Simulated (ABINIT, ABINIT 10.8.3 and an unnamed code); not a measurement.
**MgH2O2 (C2): Bethe-Salpeter spectra with ABINIT**

Wanted: excitons and ε₂ of MgH2O2 (C2), with cost.

Method: LDA and many-body steps on it, plane waves, in ABINIT 10.8.3 and the unnamed code.

Most raw output is cut from this account.

## Step 1: The structure

It takes space group C2 (No. 5, monoclinic). Conventional cell: a = 5.515 Å, b = 3.170 Å, c = 4.890 Å, α = 90.00°, β = 94.95°, γ = 90.00°. Nearest to Mg lie 6 O at 2.10 to 2.13 Å. H has 1 O at 0.97 Å nearest. Nearest to O lie 1 H at 0.97 Å and 3 Mg at 2.10 to 2.13 Å. Farther neighbours and most contacts between anions are not listed.

Coordinates:

```cif
data_structure
_symmetry_space_group_name_H-M 'P 1'
_symmetry_Int_Tables_number 1
_cell_length_a 3.1808
_cell_length_b 3.1808
_cell_length_c 4.8903
_cell_angle_alpha 94.290
_cell_angle_beta 94.290
_cell_angle_gamma 59.781
_cell_volume 42.59
loop_
_atom_site_label
_atom_site_type_symbol
_atom_site_fract_x
_atom_site_fract_y
_atom_site_fract_z
_atom_site_occupancy
Mg1 Mg 0.96952 0.03047 0.00000 1
H2 H 0.19299 0.41242 0.59247 1
H3 H 0.58758 0.80701 0.40753 1
O4 O 0.28386 0.34134 0.78464 1
O5 O 0.65866 0.71614 0.21536 1
```

The cell and positions are those that the Materials Project relaxed with its own functionals (PBE, PBE+U or r2SCAN), kept fixed.

## Step 2: Empty states on the mesh, 4×4×2 mesh, 54 bands

This step: ABINIT 10.8.3; DFT, LDA, plane waves, norm-conserving pseudopotentials.

The sums over transitions need many empty states on a uniform mesh; this step solves for them.

The input, run.abi:

```
acell 3*1.0 Angstrom
rprim 
  2.757685000000 -1.585117000000 -0.000000000000
  2.757685000000 1.585117000000 0.000000000000
  -0.421957000000 0.000000000000 4.872083000000
ntypat 3
znucl 12 1 8
natom 5
typat 1 2 2 3 3
xred 
  0.969525000000 0.030475000000 0.000000000000
  0.192992000000 0.412424000000 0.592471000000
  0.587576000000 0.807008000000 0.407529000000
  0.283862000000 0.341340000000 0.784642000000
  0.658660000000 0.716138000000 0.215358000000
pp_dirpath "pseudos"
pseudos "Mg.upf, H.upf, O.upf"
ecut 38
ngkpt 4 4 2
nshiftk 1
shiftk 0 0 0
kptopt 1
chksymbreak 0
iscf -2
irdden 1
istwfk *1
nband 54
nbdbuf 4
tolwfr 1e-09
nstep 60
prtvol 0
indata_prefix "in"
outdata_prefix "out"
tmpdata_prefix "tmp"
```

The run is started by

```sh
$ OMP_NUM_THREADS=1 mpirun -n 4 abinit run.abi > log
```

This step gave:

```yaml
gap: 3.968 eV
k_of_the_valence_top: 0, 0, 0
k_of_the_conduction_bottom: 0, 0, 0
least_direct_gap: 3.968 eV
k_points_computed: 14
lowest_point_of_the_top_converged_band_above_the_valence_top: 47.96 eV
```

On this mesh the gap is 3.968 eV.

The density comes from a self-consistent run that is not shown.

## Step 3: Screening, 4×4×2 mesh, 50 bands, screening to 119.7 eV

The RPA dielectric matrix is built and inverted for each q.

This step: RPA screening on LDA, plane waves, norm-conserving pseudopotentials.

run.abi: that of step 2 with these lines changed.

```diff
@@ -23,10 +23,11 @@
 chksymbreak 0
-iscf -2
-irdden 1
 istwfk *1
-nband 54
-nbdbuf 4
-tolwfr 1e-09
-nstep 60
-prtvol 0
+occopt 1
+irdwfk 1
+optdriver 3
+nband 50
+ecuteps 4.4
+inclvkb 2
+awtr 1
+symchi 1
 indata_prefix "in"
```

Numbers from this step:

| Property | Result |
| --- | --- |
| ε∞ with local fields, on this mesh, along the program's q direction | 2.599 |
| the same without local fields | 2.809 |
| plasma frequency | 27.87 eV |
| plane waves in the screening matrix | 125 |

Local fields lower ε∞ by 7 %. On a Γ-centred mesh this coarse the value itself is usually too large, while a short band sum pulls it down.

## Step 4: Self-energy, 4×4×2 mesh, 50 bands, screening to 119.7 eV

The self-energy is evaluated for the states that the input lists, and the levels follow from it, in one-shot runs by the linearised quasiparticle equation.

This step: G0W0 on LDA, plane waves, norm-conserving pseudopotentials.

run.abi: that of step 3 with these lines changed.

```diff
@@ -26,8 +26,15 @@
 irdwfk 1
-optdriver 3
+optdriver 4
 nband 50
+gwcalctyp 0
+ecutsigx 38
+symsigma 1
+nkptgw 1
+kptgw 
+  0.0000000000 0.0000000000 0.0000000000
+bdgw 
+  11 14
 ecuteps 4.4
-inclvkb 2
-awtr 1
-symchi 1
+irdscr 1
+ppmodel 1
 indata_prefix "in"
```

This step gave:

| Property | Result |
| --- | --- |
| G0W0 gap on the points computed | 6.866 eV |
| starting gap on the mesh | 3.968 eV |
| k of the valence top | 0, 0, 0 |
| k of the conduction bottom | 0, 0, 0 |
| least direct G0W0 gap on the computed points | 6.866 eV |

The gap on the mesh goes from 3.97 eV to 6.87 eV, a correction of +2.90 eV.

The gap opens by 2.898 eV; the next steps shift the empty bands rigidly by 2.898 eV.

## Step 5: Excitons

Optical absorption needs the electron-hole interaction, solved here in a basis of vertical transitions on the mesh.

This step: Bethe-Salpeter equation on LDA with a scissors shift, plane waves, norm-conserving pseudopotentials.

run.abi: that of step 4 with these lines changed.

```diff
@@ -26,15 +26,17 @@
 irdwfk 1
-optdriver 4
-nband 50
-gwcalctyp 0
-ecutsigx 38
-symsigma 1
-nkptgw 1
-kptgw 
-  0.0000000000 0.0000000000 0.0000000000
-bdgw 
-  11 14
-ecuteps 4.4
+optdriver 99
+bs_calctype 1
+mbpt_sciss 2.898 eV
+bs_loband 8
+nband 14
+bs_exchange_term 1
+bs_coulomb_term 11
+bs_coupling 0
+bs_algorithm 1
+bs_freq_mesh 0 13 0.1 eV
+zcut 0.15 eV
+ecuteps 4
+ecutwfn 19
+inclvkb 2
 irdscr 1
-ppmodel 1
 indata_prefix "in"
```

This step gave:

* direct gap of the transition levels: 6.866 eV
* transitions in the window: 320
* first strong exciton (over a fiftieth of the strongest listed): 5.424 eV
* lowest state: 5.424 eV
* binding of the lowest state below the direct gap: 1.442 eV
* Coulomb term of one mesh cell: 1.419 eV

The binding is 1.0 times the screened Coulomb term of one mesh cell (1.42 eV), so it is not shown settled.

The lowest state lies at 5.424 eV, 1.442 eV under the direct gap.

Lines within 3 meV are set at the lowest of them, and the highest group, which the list may cut short, is left out. Lines of the exciton spectrum (strongest = 100):

```
position (eV)  oscillator strength, relative
        5.424                            100
        5.462                             88
        5.899                            0.6
        5.935                             13
        6.994                            0.3
        7.135                             94
        7.146                            3.9
        7.228                             80
        7.400                            0.4
        7.516                            0.8
        7.528                            0.1
        7.578                            1.0
        7.630                            0.2
        7.645                            0.1
        7.875                             11
```

The ε₂ has structure finer than the step of the table below, so its rows give means over 0.5 eV, whole bins alone (the curve runs from 0 to 13 eV). Peaks (eV: height): BSE 5.40: 3.06, 7.20: 2.88, 8.70: 1.44, 9.40: 1.77, 10.50: 2.67, 11.20: 1.68; no electron-hole interaction 6.90: 1.73, 8.90: 2.03, 10.10: 1.53, 10.50: 1.47, 12.50: 2.64; Kohn-Sham, no shift 4.00: 1.73, 6.00: 2.03, 7.20: 1.53, 7.60: 1.47, 9.60: 2.64, 10.80: 2.42, 11.70: 1.33.

Mean over the three Cartesian directions of q; broadening 0.15 eV; transition window only. Limits: finite bands, cutoff and mesh; coarse k mesh; exciton not shown settled in the k mesh. Table of ε₂ by photon energy; means over each step:

```
photon energy (eV)      BSE  no electron-hole interaction  Kohn-Sham, no shift
               0.5  0.00206                        9.1e-4              0.00306
               1.0  0.00426                       0.00187              0.00649
               1.5  0.00679                       0.00290               0.0108
               2.0  0.00994                       0.00404               0.0172
               2.5   0.0141                       0.00538               0.0287
               3.0   0.0203                       0.00698               0.0578
               3.5   0.0306                       0.00903                0.227
               4.0   0.0512                        0.0118                 1.09
               4.5    0.109                        0.0158                0.301
               5.0    0.511                        0.0223                0.145
               5.5     2.01                        0.0353                0.385
               6.0    0.496                        0.0726                 1.50
               6.5    0.294                         0.373                0.696
               7.0     1.59                          1.01                0.996
               7.5     1.03                         0.244                 1.34
               8.0    0.558                         0.153                 1.27
               8.5     1.03                         0.595                 1.46
               9.0     1.18                          1.41                 1.80
               9.5     1.56                         0.703                 2.20
              10.0     1.21                          1.10                 1.83
              10.5     2.19                          1.36                 1.79
              11.0     1.40                          1.23                 1.95
              11.5     1.42                          1.61                 1.05
              12.0     1.52                          1.78                 1.01
              12.5     1.25                          2.30                0.608
```

## Step 6: Triplet (no exchange term)

run.abi: that of step 5 with these lines changed.

```diff
@@ -29,5 +29,5 @@
 mbpt_sciss 2.898 eV
-bs_loband 8
+bs_loband 9
 nband 14
-bs_exchange_term 1
+bs_exchange_term 0
 bs_coulomb_term 11
@@ -35,3 +35,3 @@
 bs_algorithm 1
-bs_freq_mesh 0 13 0.1 eV
+bs_freq_mesh 0 11 0.1 eV
 zcut 0.15 eV
```

The lowest triplet lies at 5.368 eV; without spin-orbit coupling triplets are dark, so no spectrum is read.

## Step 7: Beyond Tamm-Dancoff

run.abi: that of step 6 with these lines changed.

```diff
@@ -31,5 +31,5 @@
 nband 14
-bs_exchange_term 0
+bs_exchange_term 1
 bs_coulomb_term 11
-bs_coupling 0
+bs_coupling 1
 bs_algorithm 1
```

This step gave:

| Quantity | Value |
| --- | --- |
| direct gap of the transition levels | 6.866 eV |
| transitions in the window | 256 |
| lowest state | 5.42 eV |
| binding of the lowest state below the direct gap | 1.446 eV |
| Coulomb term of one mesh cell | 1.419 eV |

The binding is 1.0 times the screened Coulomb term of one mesh cell (1.42 eV), so it is not shown settled.

The lowest state lies at 5.420 eV, 1.446 eV under the direct gap.

Mean over the three Cartesian directions of q; broadening 0.15 eV; transition window only. Limits: finite bands, cutoff and mesh; coarse k mesh; exciton not shown settled in the k mesh. ε₂ against photon energy; read off at these points:

```
photon energy (eV)      BSE  no electron-hole interaction  Kohn-Sham, no shift
              0.00        0                             0                    0
              0.30   0.0011                        5.0e-4               0.0017
              0.60  0.00227                         0.001              0.00347
              0.90  0.00347                       0.00153               0.0054
              1.20   0.0048                       0.00207               0.0076
              1.50   0.0062                        0.0026               0.0102
              1.80   0.0079                       0.00323               0.0135
              2.10   0.0098                       0.00393               0.0179
              2.40   0.0121                       0.00463               0.0242
              2.70   0.0151                       0.00547               0.0343
              2.90   0.0175                       0.00607               0.0453
              3.20   0.0220                        0.0071               0.0772
              3.50   0.0285                        0.0083                0.172
              3.80   0.0381                       0.00977                0.721
              4.10   0.0537                        0.0116                 1.14
              4.40   0.0828                        0.0138                0.326
              4.70    0.149                        0.0168                0.174
              5.00    0.364                        0.0209                0.129
              5.30     1.76                         0.027                0.175
              5.40     3.02                        0.0298                0.217
              5.60     1.62                         0.037                0.418
              5.90    0.608                        0.0556                 1.74
              6.20    0.271                        0.0995                 1.05
              6.50    0.248                         0.256                0.578
              6.80    0.508                          1.36                0.727
              7.10     2.46                         0.622                0.922
              7.20     2.86                         0.400                 1.13
              7.40     1.13                         0.307                0.980
              7.70    0.440                         0.145                 1.31
              8.00    0.457                         0.137                 1.21
              8.20    0.491                         0.177                 1.11
              8.50    0.441                         0.423                 1.48
              8.80    0.531                          1.75                 1.82
              9.10     1.22                          1.04                 1.37
              9.40     1.72                         0.580                 1.15
              9.70     1.24                         0.725                 2.08
             10.00    0.955                         0.929                 1.53
             10.30     1.53                         0.985                 1.35
             10.40     1.97                          1.30                 1.35
             10.60     1.24                          1.31                 2.01
             10.90    0.887                          1.21                 2.13
```

## Step 8: Dielectric constant by perturbation theory

This step: unnamed code; DFT, LDA, linear response to an electric field, plane waves, PAW.

The response to a uniform field gives ε∞, a yardstick for the screening that GW builds on its mesh.

The input, input.yaml:

```yaml
crystal:
  lattice:
    - [2.757685, -1.585117, 0.0]
    - [2.757685, 1.585117, 0.0]
    - [-0.421957, 0.0, 4.872083]
  atoms:
    - { symbol: Mg, position: [0.969525, 0.030475, 0.0] }
    - { symbol: H, position: [0.192992, 0.412424, 0.592471] }
    - { symbol: H, position: [0.587576, 0.807008, 0.407529] }
    - { symbol: O, position: [0.283862, 0.34134, 0.784642] }
    - { symbol: O, position: [0.65866, 0.716138, 0.215358] }
kpoints:
  mp_grid: { grid: [8, 8, 4] }
hamiltonian:
  xc: lda
scf:
  occupations: { method: fixed }
dielectric: {}
```

The run is started by

```sh
$ dft run input.yaml --threads 4 --pin off --max-ram 5529MiB --backend cpu --events-out ev --progress --plain --runs-dir out
```

It took 14 s on 4 threads; peak memory 0.7 GiB; 52 s of CPU time.

The field response gives a mean ε∞ of 2.66, which the model screening below takes as its input.

## Step 9: Model screening

This step: ABINIT 10.8.3; Bethe-Salpeter equation on LDA with a scissors shift, plane waves, norm-conserving pseudopotentials.

run.abi: that of step 7 with these lines changed.

```diff
@@ -29,9 +29,9 @@
 mbpt_sciss 2.898 eV
-bs_loband 9
+bs_loband 8
 nband 14
 bs_exchange_term 1
-bs_coulomb_term 11
-bs_coupling 1
-bs_algorithm 1
-bs_freq_mesh 0 11 0.1 eV
+bs_coulomb_term 21
+bs_coupling 0
+bs_algorithm 2
+bs_freq_mesh 0 13 0.1 eV
 zcut 0.15 eV
@@ -40,3 +40,6 @@
 inclvkb 2
-irdscr 1
+mdf_epsinf 2.66
+irdden 1
+bs_haydock_niter 300
+bs_haydock_tol -0.02 0
 indata_prefix "in"
```

The run is started by

```sh
$ OMP_NUM_THREADS=1 mpirun -n 4 abinit run.abi > log
```

This step gave:

```yaml
direct_gap_of_the_transition_levels: 6.866 eV
transitions_in_the_window: 320
coulomb_term_of_one_mesh_cell: 1.386 eV
```

## Step 10: Empty states on the mesh, 6×6×4 mesh, 29 bands

This step: DFT, LDA, plane waves, norm-conserving pseudopotentials.

run.abi: that of step 9 with these lines changed.

```diff
@@ -18,28 +18,15 @@
 ecut 38
-ngkpt 4 4 2
+ngkpt 6 6 4
 nshiftk 1
-shiftk 0 0 0
-kptopt 1
+shiftk 0.11 0.21 0.31
+kptopt 3
 chksymbreak 0
+iscf -2
+irdden 1
 istwfk *1
-occopt 1
-irdwfk 1
-optdriver 99
-bs_calctype 1
-mbpt_sciss 2.898 eV
-bs_loband 8
-nband 14
-bs_exchange_term 1
-bs_coulomb_term 21
-bs_coupling 0
-bs_algorithm 2
-bs_freq_mesh 0 13 0.1 eV
-zcut 0.15 eV
-ecuteps 4
-ecutwfn 19
-inclvkb 2
-mdf_epsinf 2.66
-irdden 1
-bs_haydock_niter 300
-bs_haydock_tol -0.02 0
+nband 29
+nbdbuf 4
+tolwfr 1e-09
+nstep 60
+prtvol 0
 indata_prefix "in"
```

Numbers from this step:

* gap: 4.109 eV
* k of the valence top: 0.0183, 0.035, 0.0775
* k of the conduction bottom: 0.0183, 0.035, 0.0775
* least direct gap: 4.109 eV
* k points computed: 144
* lowest point of the top converged band, above the valence top: 21.80 eV

On this mesh the gap is 4.109 eV.

(Continued in part 2 of 2.)

[Paths, hosts, dates, memory and timing lines, banners, echoed tables and standing remarks are left out of the program output.]

[Logs are printed without paths, hosts, clocks, repeated set-up lines and the standing remarks that a program may print on its own settings, such as how far it seeks lower states.]

[Runs of the session that timed out or met a known fault of the program may be left out.]

[Hosts, paths, dates, database ids (printed as entryN), source tags and the programs' standing remarks are cut or masked in the printed files.]

[G0W0 gaps are taken among the corrected bands and points alone; a level outside them can change the order at an edge.]

[Where the unnamed code stands beside ABINIT at settings called matched, ABINIT's density can come from a denser mesh and the files from another edition; pairs whose starting gaps differed by over 0.03 eV were left out, so agreement reads better than it is.]
